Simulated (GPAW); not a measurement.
# A resonance of the O K edge of MgO (P6_3mc) against bond length

The cell was scaled uniformly, with the atoms at fixed fractional places, and the O K spectrum of atom 3 (3 Mg at 1.97 Å and 1 Mg at 1.99 Å (tetrahedral, site symmetry 3m) at V × 1) was computed each time (GPAW, LDA, full core hole (charged cell), 12-atom cell with 5.7 Å between holes, 5×5×5 k points, dipole transitions, Gaussian full width 0.9 eV up to 4 eV, rising linearly to 3.5 eV at 25 eV). One of the maxima over 12 eV that can be followed through the series is drawn at random; its energy counts from each run's own zero, the lowest empty level, and is refined by a parabola through three grid points.

| volume | nearest distance R (Å) | maximum (eV) |
| --- | --- | --- |
| V × 0.94 | 1.933 | ? |
| V × 0.97 | 1.953 | 20.78 |
| V × 1 | 1.973 | 20.46 |
| V × 1.03 | 1.993 | 20.15 |
| V × 1.06 | 2.012 | 19.85 |

A scattering resonance should follow E = a + b/R². Fit this to the given rows and predict the maximum at V × 0.94.

With x = 1/R²: 0.26218, 0.25689, 0.25176 and 0.24703 Å⁻², mean 0.25446; the mean of E is 20.310 eV. Σ(x − x̄)(E − Ē) = 0.007843 and Σ(x − x̄)² = 0.000128, so b = 61.3 eV Å² and a = 20.310 − 61.3 × 0.25446 = 4.72 eV. The line passes the given rows within 0.01 eV. At R = 1.933 Å, x = 0.26763 and E = 21.12 eV. The run gives 21.13 eV: the extrapolation misses by -0.01 eV, against a total move of 1.28 eV over the series. The offset a shouldn't be read as the rule's energy origin: the zero itself moves with volume. Over so small a range of R any smooth trend fits this form. The holes are only 5.7 Å apart, so the shape is probably not converged with cell size; no larger cell was run here. The mesh is coarse (0.27 Å⁻¹ between points), so small maxima may be mesh ripples.

Wall times in the study that this comes from, which may hold more runs than are used here (GPAW, LDA, MgO, cutoff 500 eV), all on 4 MPI ranks of AMD EPYC 9B14 (Zen 4), shared host:

| run | atoms | k-mesh | spectrum's k-mesh | empty bands | core hole | wall time |
| --- | --- | --- | --- | --- | --- | --- |
| SCF | 4 | 9×9×5 | – | – | – | 11 s |
| core-level spectrum | 12 | 4×4×4 | 5×5×5 | 87 | FCH | 1.7 min |
| core-level spectrum | 12 | 4×4×4 | 5×5×5 | 82 | FCH | 1.7 min |
| core-level spectrum | 12 | 4×4×4 | 5×5×5 | 85 | FCH | 1.7 min |
| core-level spectrum | 12 | 4×4×4 | 5×5×5 | 90 | FCH | 1.7 min |
| core-level spectrum | 12 | 4×4×4 | 5×5×5 | 92 | FCH | 1.8 min |

[Hosts, paths, dates, database ids (printed as entryN), source tags and the programs' standing remarks are cut or masked in the printed files.]

[Lists of maxima count a maximum above −3 eV only where it reaches 4 % of the highest in the window and stands out from its surroundings by 2 % of it (1.5 % where it reaches 55 %); shoulders and weaker maxima are passed over, and of the rest the first, up to two pre-edge ones and the few strongest are named.]
